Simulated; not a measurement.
# Bilayer CoSI: surface electronic structure, part 2 of 4

Wanted: the bands by layer, the work function or ionisation potential, and valence spectra of bilayer CoSI. Spin–orbit coupling is left out of the bands unless a step names it.

DFT, LDA, plane-wave PAW, default files, scalar-relativistic.

So far. Step 2 (The crystal that the slab is cut from): The starting moments died away, so the state found is non-magnetic. At the Fermi level the DOS is 1.92 states/eV a cell, and on the broadened curves Co 3d holds 52 % of the total there.

**3. Relaxation**

System of this step: CoSI. The cell holds 6 atoms: 2 S, 2 Co and 2 I. Cell: a = 3.550 Å, b = 3.550 Å, c = 23.606 Å, α = 90.0°, β = 90.0°, γ = 60.0°. It derives from CoSI. How the cell was made: sheets cut from a layered crystal; 2 sheets. Regions: L1, 1 atom (1 S); L2, 1 atom (1 Co); L3, 1 atom (1 I); rest, 3 atoms (1 S, 1 Co and 1 I). Vacuum lies along c.

The cut or typed positions aren't at rest, and spectra shift with geometry, so the relaxation comes first. A dipole correction cancels the field between unlike faces. A dispersion term is on, which sets the spacing of the sheets. Its parameters are those fitted for PBE, a rough choice beside LDA, which binds strongly by itself.

File input.yaml:

```yaml
crystal:
  lattice:
    - [3.550318083, 0.0, 0.0]
    - [1.776968663, 3.073620156, 0.0]
    - [0.0, 0.0, 23.6056843898]
  atoms:
    - { symbol: S, position: [0.192903524, 0.192903524, 0.682279917] }
    - { symbol: Co, position: [0.526337711, 0.526337711, 0.637977866], spin: 2.0 }
    - { symbol: I, position: [0.862235868, 0.862235868, 0.569499226] }
    - { symbol: S, position: [0.428003135, 0.428003134, 0.430500774] }
    - { symbol: Co, position: [0.761437322, 0.761437321, 0.386198723], spin: 2.0 }
    - { symbol: I, position: [0.097335478, 0.097335478, 0.317720083] }
magnetization:
  spin_polarized: true
kpoints:
  mp_grid: { grid: [12, 12, 1] }
scf:
  occupations: { method: fermi_dirac, width: 0.05 }
  n_extra_bands: 8
hamiltonian:
  xc: lda
  pseudopotentials: { kind: paw }
  dispersion: d3bj
output:
  forces: true
  write_potential: true
  volumetric_format: []
efield:
  axis: 3
  dipole_correction: true
relax:
  f_tol: 0.03
  max_steps: 45
```

Command:

```bash
dft run input.yaml --threads 4 --pin off --max-ram 12288MiB --backend cpu --events-out ev --progress --plain --runs-dir out
```

Numbers of over 12 decimals in the logs are rounded to 6 here.

Output:

```text
Warning: the band count 48 (scf.n_extra_bands) hosts the net moment |M| = 4.0000 μB (N_el = 80) but caps the reachable moment at 2·n_bands − N_el = 16.0000 μB, below the 51 bands that the automatic rule leaves for it — a moment growing past the seed, or the majority channel's smearing tail, pins there with fewer empty majority states than that count leaves; raise or omit scf.n_extra_bands unless the cap is intended
Warning: the engine holds no damping parameters fitted to this dispersion correction and functional, so the run takes those fitted to pbe (hamiltonian.dispersion, under Limitations)
[...]
Crystal: 6 atoms, lattice volume = 257.593 Å³
Basis set: ecut = 420 eV, 4981 PW (Γ)
Bands: 48, of which v1, the nominal top of the filled ones, is band 40 counted from 1 (39 counted from 0)
Symmetry: 2 space group operations
k-points: 43 of 144 (time reversal used)
[...]
Starting moments: Σ|m| = 4 μB on 2 of 6 sites
[...]
SCF iter   1: F=—  HF=-26576.256946 eV  |F-HF|=—  |Δ(HF+E_count)|=         —  Δρ=1.75e-2 (↑1.61e-2 ↓1.75e-2)  dr2=7.26e0  dr2_m=1.52e-1  M=3.381 μB ∫|m|=3.609 μB  β_m=1.00  ethr=3.10e-3  p=-0.000 e·Å  D=-1.01e-6 V/Å  ΔV_dip=0.00 eV  dr2_dipole=2.68e0  V_vac-E_F(+/−)=5.87/5.87 eV  ⟨swp⟩=13.3  Hψ=21357  notcnv=0
[...]
efield: sawtooth ramp at fractional position 0.9500 (placed from the atoms, in the widest stretch of the axis that holds none; the zero of the levels goes with the place), width 0.1000; the density the first Hamiltonian is built on has a dipole p = -0.000 e·Å; the dipole correction subtracts the counter field D = -1.01e-6 V/Å, which shifts the + side's vacuum level by +0.00 eV against the − side's; the planar-averaged density in the ramp window peaks in size at 1.9e-5 e/Å³
[...]
spin=Collinear: LDOS preconditioning applied to the charge; magnetization (m = ρ↑ − ρ↓) channel mixes plain (no charge-response kernel on spin).
SCF iter   2: F=—  HF=-26576.939661 eV  |F-HF|=—  |Δ(HF+E_count)|=   6.83e-1  Δρ=1.37e-2 (↑1.37e-2 ↓1.09e-2)  dr2=3.89e0  dr2_m=5.59e-2  M=3.137 μB ∫|m|=3.401 μB  β_m=0.56  ethr=3.10e-3  p=-0.017 e·Å  D=-1.20e-2 V/Å  ΔV_dip=0.28 eV  dr2_dipole=1.51e0  V_vac-E_F(+/−)=5.79/5.51 eV  ⟨swp⟩=3.1  Hψ=5665  notcnv=0  defer=88
density mixer auto → msr1: a metal under ldos (density of states about μ 1.86 of a free-electron gas's, 58 screened modes)
SCF iter   3: F=—  HF=-26578.009134 eV  |F-HF|=—  |Δ(HF+E_count)|=    1.07e0  Δρ=1.30e-2 (↑1.30e-2 ↓7.41e-3)  dr2=1.55e-1  dr2_m=2.27e-1  M=2.250 μB ∫|m|=2.662 μB  β_m=0.78  ethr=3.10e-3  p=-0.069 e·Å  D=-4.88e-2 V/Å  ΔV_dip=1.15 eV  dr2_dipole=1.65e-2  V_vac-E_F(+/−)=5.84/4.69 eV  ⟨swp⟩=4.9  Hψ=8131  notcnv=0  defer=88
[...]
SCF iter  16: F=-26578.717116 eV  HF=-26578.717116 eV  |F-HF|=9.95e-9  |Δ(HF+E_count)|=   1.49e-8  Δρ=1.31e-6 (↑1.17e-6 ↓1.31e-6)  dr2=1.09e-8  dr2_m=4.99e-10  M=-0.000 μB ∫|m|=0.000 μB  ethr=3.10e-10  p=-0.096 e·Å  D=-6.72e-2 V/Å  ΔV_dip=1.59 eV  dr2_dipole=2.65e-11  V_vac-E_F(+/−)=5.93/4.34 eV  ⟨swp⟩=8.0  Hψ=28007  notcnv=0
[...]
SCF 1 converged in 16 iterations: F = -26578.717116 eV  dr2 = 1.09e-8
[...]
relax step   1: F+E_penalty+E_count = -26578.71711576 eV  Δ(F+E_penalty+E_count) = +0.000e0 eV  max|allowed force component| = 8.033e-1 eV/Å  Δτ_max = 0.0000 Å  (16 SCF iters, dr2 threshold 2.25e-5 eV, accepted)
[...]
Starting moments: Σ|m| = 4 μB on 2 of 6 sites; this step starts from the density that it was given
[...]
iter 1 solved again at ethr=3.34e-4 eV; its pass at ethr=3.10e-3 eV (dr2=2.67e-1 eV) is discarded
SCF iter   1: F=—  HF=-26578.519348 eV  |F-HF|=—  |Δ(HF+E_count)|=         —  Δρ=2.72e-2 (↑2.72e-2 ↓2.38e-2)  dr2=2.64e-1  dr2_m=1.40e0  M=-0.040 μB ∫|m|=0.087 μB  β_m=0.30  ethr=3.34e-4  p=-0.096 e·Å  D=-6.72e-2 V/Å  ΔV_dip=1.59 eV  dr2_dipole=6.00e-2  V_vac-E_F(+/−)=5.81/4.23 eV  ⟨swp⟩=1.5  Hψ=18866  notcnv=0  defer=14
efield: sawtooth ramp at fractional position 0.9500 (handed on by an earlier solve), width 0.1000; the density the first Hamiltonian is built on has a dipole p = -0.096 e·Å; the dipole correction subtracts the counter field D = -6.72e-2 V/Å, which shifts the + side's vacuum level by +1.59 eV against the − side's; the planar-averaged density in the ramp window peaks in size at 1.2e-5 e/Å³
[...]
SCF iter   2: F=—  HF=-26578.690518 eV  |F-HF|=—  |Δ(HF+E_count)|=   1.71e-1  Δρ=1.89e-2 (↑1.89e-2 ↓1.67e-2)  dr2=1.04e-1  dr2_m=6.88e-1  M=-0.031 μB ∫|m|=0.069 μB  β_m=0.64  ethr=3.30e-4  p=-0.098 e·Å  D=-6.86e-2 V/Å  ΔV_dip=1.62 eV  dr2_dipole=2.71e-2  V_vac-E_F(+/−)=5.82/4.20 eV  ⟨swp⟩=2.3  Hψ=4710  notcnv=0  defer=20
[...]
SCF iter   9: F=-26578.876992 eV  HF=-26578.876994 eV  |F-HF|=1.93e-6  |Δ(HF+E_count)|=   1.81e-8  Δρ=1.11e-5 (↑1.11e-5 ↓8.50e-6)  dr2=1.56e-6  dr2_m=1.14e-8  M=-0.000 μB ∫|m|=0.000 μB  ethr=7.23e-10  p=-0.102 e·Å  D=-7.15e-2 V/Å  ΔV_dip=1.69 eV  dr2_dipole=4.33e-7  V_vac-E_F(+/−)=5.89/4.20 eV  ⟨swp⟩=8.1  Hψ=31079  notcnv=0
the starting moments were not kept: the SCF closed with an absolute magnetisation of 2.5e-4 μB, where they sum to 4 μB in size (2 sites). That is at most 0.1 of that sum. Measured as dr2_m measures the in/out step, that magnetisation stands 3.9e-8 eV from none, at or under the dr2_threshold of 4.0e-5 eV: it is no larger than a step whose dr2_m would equal this threshold.
SCF 2 converged in 9 iterations: F = -26578.876992 eV  dr2 = 1.56e-6
relax step   2: F+E_penalty+E_count = -26578.87699209 eV  Δ(F+E_penalty+E_count) = -1.599e-1 eV  max|allowed force component| = 2.126e-1 eV/Å  Δτ_max = 0.1939 Å  (9 SCF iters, dr2 threshold 4.03e-5 eV, accepted)
[...]
SCF iter  11: F=-26578.982559 eV  HF=-26578.982559 eV  |F-HF|=2.09e-7  |Δ(HF+E_count)|=   1.74e-8  Δρ=3.58e-6 (↑2.78e-6 ↓3.58e-6)  dr2=1.80e-7  dr2_m=5.70e-10  M=-0.000 μB ∫|m|=0.000 μB  ethr=3.96e-10  p=-0.103 e·Å  D=-7.25e-2 V/Å  ΔV_dip=1.71 eV  dr2_dipole=4.10e-8  V_vac-E_F(+/−)=5.89/4.18 eV  ⟨swp⟩=8.0  Hψ=28218  notcnv=0
[...]
SCF 3 converged in 11 iterations: F = -26578.982559 eV  dr2 = 1.80e-7
relax step   3: F+E_penalty+E_count = -26578.98255920 eV  Δ(F+E_penalty+E_count) = -1.056e-1 eV  max|allowed force component| = 1.375e-1 eV/Å  Δτ_max = 0.1950 Å  (11 SCF iters, dr2 threshold 2.82e-6 eV, accepted)
[... from here on, the SCF cycles and remarks between the steps are left out ...]
relax step   4: F+E_penalty+E_count = -26578.96859782 eV  Δ(F+E_penalty+E_count) = +1.396e-2 eV  max|allowed force component| = 3.098e-1 eV/Å  Δτ_max = 0.1940 Å  (11 SCF iters, dr2 threshold 1.32e-6 eV, rejected (line search))
relax step   5: F+E_penalty+E_count = -26578.99717022 eV  Δ(F+E_penalty+E_count) = -1.461e-2 eV  max|allowed force component| = 1.249e-1 eV/Å  Δτ_max = 0.0836 Å  (12 SCF iters, accepted)
relax step   6: F+E_penalty+E_count = -26579.00558824 eV  Δ(F+E_penalty+E_count) = -8.418e-3 eV  max|allowed force component| = 7.307e-2 eV/Å  Δτ_max = 0.0926 Å  (9 SCF iters, dr2 threshold 6.53e-6 eV, accepted)
relax step   7: F+E_penalty+E_count = -26579.02677604 eV  Δ(F+E_penalty+E_count) = -2.119e-2 eV  max|allowed force component| = 1.345e-1 eV/Å  Δτ_max = 0.1463 Å  (10 SCF iters, dr2 threshold 1.83e-6 eV, accepted)
relax step   8: F+E_penalty+E_count = -26579.08132421 eV  Δ(F+E_penalty+E_count) = -5.455e-2 eV  max|allowed force component| = 1.913e-1 eV/Å  Δτ_max = 0.1910 Å  (10 SCF iters, dr2 threshold 6.19e-6 eV, accepted)
relax step   9: F+E_penalty+E_count = -26579.14545115 eV  Δ(F+E_penalty+E_count) = -6.413e-2 eV  max|allowed force component| = 1.954e-1 eV/Å  Δτ_max = 0.1952 Å  (9 SCF iters, dr2 threshold 3.66e-5 eV, accepted)
relax step  10: F+E_penalty+E_count = -26579.16049371 eV  Δ(F+E_penalty+E_count) = -1.504e-2 eV  max|allowed force component| = 1.152e-1 eV/Å  Δτ_max = 0.1946 Å  (9 SCF iters, dr2 threshold 3.82e-5 eV, accepted)
relax step  11: F+E_penalty+E_count = -26579.16799921 eV  Δ(F+E_penalty+E_count) = -7.506e-3 eV  max|allowed force component| = 1.225e-2 eV/Å  Δτ_max = 0.0548 Å  (9 SCF iters, dr2 threshold 4.62e-6 eV, accepted)
[...]
SCF iter   2: F=-26579.167999 eV  HF=-26579.167999 eV  |F-HF|=8.71e-9  |Δ(HF+E_count)|=  7.93e-10  Δρ=7.36e-7 (↑7.36e-7 ↓7.33e-7)  dr2=9.13e-9  dr2_m=2.47e-11  M=-0.000 μB ∫|m|=0.000 μB  ethr=4.09e-12  p=-0.111 e·Å  D=-7.82e-2 V/Å  ΔV_dip=1.85 eV  dr2_dipole=2.14e-9  V_vac-E_F(+/−)=5.98/4.14 eV  ⟨swp⟩=6.8  Hψ=24747  notcnv=0
[...]
SCF 12 converged in 2 iterations: F = -26579.167999 eV  dr2 = 9.13e-9
relax step  12: F+E_penalty+E_count = -26579.16799923 eV  Δ(F+E_penalty+E_count) = -1.748e-8 eV  max|allowed force component| = 1.225e-2 eV/Å  Δτ_max = 0.0000 Å  (2 SCF iters, accepted)
NSCF: frozen V_eff on 43 k-points
the band table was solved once a step of the walk had ended and its energy, with any forces and stress, was formed, with the checks that follow a solve (21286 applications of the Hamiltonian). They found nothing against the state; the energy, forces and stress were not computed again (output.eigenvalues in the input reference)
WARN: The output density's exchange-correlation potential varies sharply where the density is thin. Do not read a vacuum level from v_tot or v_xc, or from such a field of the output density. On a cell that repeats whose density bears no net charge and no dipole along the vacuum's axis use v_es (v_loc + v_h of the components); under efield.dipole_correction with no amplitude use v_es + v_field, which holds any externa [...]
SCF converged after 2 iterations
Stability not checked: this state was not tested for a lower state beside it, because the mixer in use, unlike msr1, does not test its closes by its own steps (another_mixer; see scf.mixing.algorithm and scf.lower_state_search)
Magnetization: -0.0000 μB (40.0000 up, 40.0000 down)
Absolute magnetization: 0.0000 μB (∫|ρ↑−ρ↓|, with the PAW one-centre terms)
[...]
Per-site moments (μB) at R_I (Å): [(-2.4351538303542855e-6, 0.941890), (-3.5035461329521583e-6, 0.941890), (1.323084075871739e-7, 1.026283), (4.237464739414477e-7, 0.934322), (5.12007470784952e-6, 0.934322), (-3.943374574976807e-7, 1.054170)]
Free energy (F): -26579.167999 eV
[...]
Internal energy: -26579.142829 eV  (E = F + TS)
E sigma→0 (E₀):  -26579.155414 eV
Entropy (-TS):   -0.025170 eV (-4.195 meV/atom)
Fermi energy:    2.265548 eV
Dipole field:    D = -0.078136 V/Å  (p = -0.111231 e·Å, saw-weighted, corrected)
Work function:   Φ+ = 5.9832 eV   Φ− = 4.1387 eV
Levels:          The Fermi level and band energies are counted from a zero that moves with the ramp; work functions are not
[...]
--- Forces (eV/Å), atoms counted from 1 ---
  atom   1  S     -0.00302185    -0.00174348     0.00245698
  atom   2  Co    -0.00225011    -0.00129822    -0.00022158
  atom   3  I     -0.00132728    -0.00076578    -0.00622320
  atom   4  S      0.00245083     0.00141402     0.00781121
  atom   5  Co     0.00265471     0.00153165    -0.01229327
  atom   6  I      0.00149924     0.00086500     0.00820719
  max |Σ_I F_I| component: 2.63e-4 eV/Å
--- Band table (eV; the first three rows and the last of 86) ---
  k-point 0 ↑: bands = [... 36 lower, 1.5210, 1.5220, 1.9268, 2.5157, 3.5441, 3.5471, 4.0294, 4.0348, ... 4 higher]
  k-point 1 ↑: bands = [... 36 lower, 1.3082, 1.5747, 2.1254, 2.6010, 3.2536, 3.4457, 3.6947, 3.9717, ... 4 higher]
  k-point 2 ↑: bands = [... 36 lower, 1.3594, 1.6073, 2.0199, 2.2884, 2.9682, 3.2554, 3.2868, 3.8566, ... 4 higher]
  k-point 42 ↓: bands = [... 36 lower, 1.0090, 1.0109, 1.1474, 1.3934, 2.7319, 3.0486, 3.4545, 3.7940, ... 4 higher]
--- Relaxed structure (12 steps of the walk, 11 accepted, 0 SCFs on fresh bases) ---
  F+E_penalty+E_count = -26579.16799923 eV   max|allowed force component| = 1.225e-2 eV/Å
  atoms:
    - { symbol: S, position: [0.312559, 0.312559, 0.654417] }
    - { symbol: Co, position: [0.645879, 0.645879, 0.611741] }
    - { symbol: I, position: [0.978956, 0.978956, 0.551930] }
    - { symbol: S, position: [0.310390, 0.310390, 0.450833] }
    - { symbol: Co, position: [0.643637, 0.643637, 0.409969] }
    - { symbol: I, position: [-0.023168, -0.023168, 0.345286] }
```

Elapsed: 3.3 min, on 4 threads of Intel Xeon 6975P-C (Granite Rapids), shared host; peak memory 1.2 GiB.

The steps of the relaxation:

```
step  energy less that of the first step (eV)  largest force component (eV/Å)
   1                                   0.0000                          0.8033
   2                                  -0.1599                          0.2126
   3                                  -0.2654                          0.1375
   4                                  -0.2515                          0.3098
   5                                  -0.2801                          0.1249
   6                                  -0.2885                          0.0731
   7                                  -0.3097                          0.1345
   8                                  -0.3642                          0.1913
   9                                  -0.4283                          0.1954
  10                                  -0.4434                          0.1152
  11                                  -0.4509                          0.0123
  12                                  -0.4509                          0.0122
```

Relaxation step 4 was tried and not accepted.

The run keeps the 2 symmetry operations that it works with, so distortions that break them were not tested.

The atoms that moved most (Å):

```
atom      dx      dy      dz  length
  S1   0.637   0.368  -0.658   0.987
  I6  -0.642  -0.370   0.651   0.986
 Co2   0.637   0.367  -0.619   0.961
 Co5  -0.628  -0.362   0.561   0.916
  S4  -0.627  -0.361   0.480   0.868
  I3   0.622   0.359  -0.415   0.829
```

Final coordinates:

```xyz
6
Lattice="3.5503 0.0000 0.0000 1.7770 3.0736 0.0000 0.0000 0.0000 23.6057" Properties=species:S:1:pos:R:3
S     1.6651    0.9607   15.4480
Co    3.4408    1.9852   14.4406
I     5.2152    3.0089   13.0287
S     1.6535    0.9540   10.6422
Co    3.4288    1.9783    9.6776
I    -0.1234   -0.0712    8.1507
```

Numbers from this step:

| Quantity | Value |
| --- | --- |
| free energy | -26579.1680 eV |
| energy at zero smearing | -26579.1554 eV |
| smearing term TS | 0.02517 eV |
| Fermi energy | 2.266 eV |
| work function, upper face | 5.984 eV |
| work function, lower face | 4.138 eV |

Moves this large partly reflect the lattice, which isn't this functional's own: the parent crystal stands at -6.8 GPa.

**4. Bands by layer**

This is the main run. States are solved along the surface zone's path and weighed by where they lie along the normal, since photoemission sees the top layers.

File input.yaml:

```yaml
crystal:
  lattice:
    - [3.5503180832, -1.0e-10, 0.0]
    - [1.776968663, 3.0736201558, 0.0]
    - [0.0, 0.0, 23.6056843898]
  atoms:
    - { symbol: S, position: [0.3125593743, 0.3125593743, 0.6544174509] }
    - { symbol: Co, position: [0.6458792361, 0.6458792361, 0.6117407315], spin: 2.0 }
    - { symbol: I, position: [0.9789558524, 0.9789558524, 0.5519298721] }
    - { symbol: S, position: [0.3103895841, 0.3103895841, 0.4508334043] }
    - { symbol: Co, position: [0.643636737, 0.643636737, 0.4099689634], spin: 2.0 }
    - { symbol: I, position: [-0.0231677469, -0.0231677469, 0.3452861668] }
magnetization:
  spin_polarized: true
kpoints:
  mp_grid: { grid: [12, 12, 1] }
scf:
  occupations: { method: fermi_dirac, width: 0.05 }
  n_extra_bands: 8
hamiltonian:
  xc: lda
  pseudopotentials: { kind: paw }
output:
  forces: true
  write_potential: true
  volumetric_format: []
  efg: { contact_densities: true }
  dos:
    projected: true
    de: 0.05
    e_range: [-30, 12]
    method: { smearing: { sigma: 0.15, scheme: gaussian } }
  eigenstates:
    kpoints:
      - [-0.33333333, 0.33333333, 0.0]
      - [-0.36666667, 0.31666667, 0.0]
      - [-0.4, 0.3, 0.0]
      - [-0.43333333, 0.28333333, 0.0]
      - [-0.46666667, 0.26666667, 0.0]
      - [0.5, 0.25, 0.0]
      # [... 40 more points ...]
      - [-0.36666667, 0.26666667, 0.0]
      - [-0.35, 0.3, 0.0]
    e_range: [-8.0, 4.0]
    unfold:
      supercell_matrix: [[1, 0, 0], [0, 1, 0], [0, 0, 1]]
      layers:
        axis: 3
        edges: [0.175835, 0.41925, 0.42727, 0.572434, 0.581835, 0.823868]
efield:
  axis: 3
  dipole_correction: true
```

Output:

```text
[...]
Crystal: 6 atoms, lattice volume = 257.593 Å³
Basis set: ecut = 420 eV, 4981 PW (Γ)
Bands: 48, of which v1, the nominal top of the filled ones, is band 40 counted from 1 (39 counted from 0)
Symmetry: 2 space group operations
k-points: 43 of 144 (time reversal used)
[...]
Starting moments: Σ|m| = 4 μB on 2 of 6 sites
[...]
SCF iter   1: F=—  HF=-26575.421699 eV  |F-HF|=—  |Δ(HF+E_count)|=         —  Δρ=7.47e-2 (↑7.47e-2 ↓7.26e-2)  dr2=9.13e0  dr2_m=1.20e1  M=0.195 μB ∫|m|=0.614 μB  β_m=0.31  ethr=3.10e-3  p=0.000 e·Å  D=1.43e-6 V/Å  ΔV_dip=-0.00 eV  dr2_dipole=3.35e0  V_vac-E_F(+/−)=5.62/5.62 eV  ⟨swp⟩=13.8  Hψ=21743  notcnv=0
[...]
SCF iter  14: F=-26577.139097 eV  HF=-26577.139097 eV  |F-HF|=1.43e-9  |Δ(HF+E_count)|=   2.43e-9  Δρ=5.63e-7 (↑4.27e-7 ↓5.63e-7)  dr2=4.63e-9  dr2_m=3.61e-11  M=0.000 μB ∫|m|=0.000 μB  ethr=1.21e-11  p=-0.111 e·Å  D=-7.82e-2 V/Å  ΔV_dip=1.85 eV  dr2_dipole=8.61e-10  V_vac-E_F(+/−)=5.98/4.14 eV  ⟨swp⟩=14.6  Hψ=31732  notcnv=0
SCF 1 converged in 14 iterations: F = -26577.139097 eV  dr2 = 4.63e-9
[...]
efield: sawtooth ramp at fractional position 0.9499 (kept from the solve that this one continues, or follows in the run), width 0.1000; the density the first Hamiltonian is built on has a dipole p = -0.111 e·Å; the dipole correction subtracts the counter field D = -7.82e-2 V/Å, which shifts the + side's vacuum level by +1.85 eV against the − side's; the planar-averaged density in the ramp window peaks in size at 9.5e-6 e/Å³
SCF converged after 14 iterations
Magnetization: 0.0000 μB (40.0000 up, 40.0000 down)
Absolute magnetization: 0.0000 μB (∫|ρ↑−ρ↓|, with the PAW one-centre terms)
[...]
Per-site moments (μB) at R_I (Å): [(2.3553176949671339e-7, 0.941890), (-1.4091570805876617e-6, 0.941890), (-2.3967081461916035e-7, 1.026283), (-2.5328308328220307e-7, 0.934322), (1.8812146350498955e-6, 0.934322), (-2.44283933655208e-7, 1.054170)]
Free energy (F): -26577.139097 eV
[...]
Internal energy: -26577.113927 eV  (E = F + TS)
E sigma→0 (E₀):  -26577.126512 eV
Entropy (-TS):   -0.025170 eV (-4.195 meV/atom)
Fermi energy:    2.265829 eV
Dipole field:    D = -0.078154 V/Å  (p = -0.111256 e·Å, saw-weighted, corrected)
Work function:   Φ+ = 5.9834 eV   Φ− = 4.1385 eV
[...]
--- Forces (eV/Å), atoms counted from 1 ---
  atom   1  S     -0.00301082    -0.00173711     0.10011780
  atom   2  Co    -0.00224194    -0.00129350     0.07406344
  atom   3  I     -0.00135250    -0.00078034     0.07033711
  atom   4  S      0.00247328     0.00142698    -0.03330894
  atom   5  Co     0.00264764     0.00152758    -0.07589416
  atom   6  I      0.00149078     0.00086012    -0.13558067
  max |Σ_I F_I| component: 2.65e-4 eV/Å
[...]
atom   1  S  V_zz =    -3.761557   η = 0.0057   by run symmetry: allowed
[...]
atom   2  Co V_zz =    -0.049363   η = 0.3326   by run symmetry: allowed
[...]
atom   3  I  V_zz =    +5.993035   η = 0.0528   by run symmetry: allowed
[...]
atom   4  S  V_zz =    -0.748372   η = 0.0439   by run symmetry: allowed
[...]
atom   5  Co V_zz =    +0.342601   η = 0.0186   by run symmetry: allowed
[...]
atom   6  I  V_zz =    +6.142409   η = 0.0166   by run symmetry: allowed
[...]
--- Band table (eV; the first three rows and the last of 86) ---
  k-point 0 ↑: bands = [... 36 lower, 1.5213, 1.5223, 1.9270, 2.5160, 3.5444, 3.5474, 4.0297, 4.0351, ... 4 higher]
  k-point 1 ↑: bands = [... 36 lower, 1.3085, 1.5749, 2.1257, 2.6012, 3.2539, 3.4460, 3.6950, 3.9720, ... 4 higher]
  k-point 2 ↑: bands = [... 36 lower, 1.3597, 1.6075, 2.0201, 2.2886, 2.9685, 3.2557, 3.2871, 3.8569, ... 4 higher]
  k-point 42 ↓: bands = [... 36 lower, 1.0093, 1.0112, 1.1477, 1.3937, 2.7321, 3.0489, 3.4548, 3.7942, ... 4 higher]
```

It took 33 s on 4 threads; peak memory 1.2 GiB.

This step gave:

* free energy: -26577.1391 eV
* energy at zero smearing: -26577.1265 eV
* share of occupied states in no projected shell: 0.014 of the occupied states in the window
* DOS at the Fermi level: 2.965 states/eV/cell

[end of part 2 of 4]

[Logs are printed without paths, hosts, clocks, repeated set-up lines and the standing remarks that a program may print on its own settings, such as how far it seeks lower states.]

[Hosts, paths, dates, database ids (printed as entryN), source tags and the programs' standing remarks are cut or masked in the printed files.]

[Maps of the electrostatic potential energy from the program leave out the sawtooth potential of an applied field or a dipole correction, so their vacuum need not be flat; work functions include it.]
